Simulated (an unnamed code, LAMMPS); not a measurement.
**What do other settings change for glassy 77SiO2-12Na2O-12MgO (mol %) (75 atoms)?**

Density of this cell: 2.48 g/cm³. The cell holds 75 atoms: 20 Si, 6 Na, 3 Mg and 46 O. Its edges and angles: a = 10.029 Å, b = 10.029 Å, c = 10.029 Å, α = 90.0°, β = 90.0°, γ = 90.0°. 75 atoms (20 Si, 6 Na, 3 Mg, 46 O) placed at random at 2.35 g/cm³, melted at 4000 K for 10 ps at fixed volume with the Morse and Coulomb pair potential with partial charges (Pedone, Malavasi, Menziani, Cormack and Segre, J. Phys. Chem. B 110, 11780 (2006)). Quenched from 4000 K to 300 K at 200 K/ps and fixed volume, held 10 ps at zero pressure, then minimised at fixed cell.

Geometry: as built.

Reference run: Kohn-Sham DFT, PBE, PAW (set soft_2), plane waves (unnamed code), cutoff 420 eV, Γ point, fixed occupations.

| Property | Result |
| --- | --- |
| r.m.s. force component | 0.8918 eV/Å |
| pressure | 5.449 GPa |
| gap (highest filled to lowest empty level) | 2.869 eV |
| SCF cycles | 9 |
| time | 10 s on 4 threads of Arm Neoverse V2, shared host |

Variants, in no order:
A. k-mesh 2×2×2
B. hamiltonian.pseudopotentials.kind = "nc", scf.mixing.algorithm = "broyden" and scf.mixing.beta = 0.05
C. functional PBE0
D. cutoff 500 eV

Q: Order the variants from the smallest to the largest r.m.s. change of the forces.

D, A, B, C.

```
                                                                                                 variant  Δ force, r.m.s. (meV/Å)  share of r.m.s. force (%)
                                                                                        D. cutoff 500 eV                     0.51                     0.0572
                                                                                         A. k-mesh 2×2×2                     5.10                      0.572
B. hamiltonian.pseudopotentials.kind = "nc", scf.mixing.algorithm = "broyden" and scf.mixing.beta = 0.05                     12.7                       1.43
                                                                                      C. functional PBE0                      177                       19.9
```

[Logs are printed without paths, hosts, clocks, repeated set-up lines and the standing remarks that a program may print on its own settings, such as how far it seeks lower states.]

[Hosts, paths, dates, database ids (printed as entryN), source tags and the programs' standing remarks are cut or masked in the printed files.]
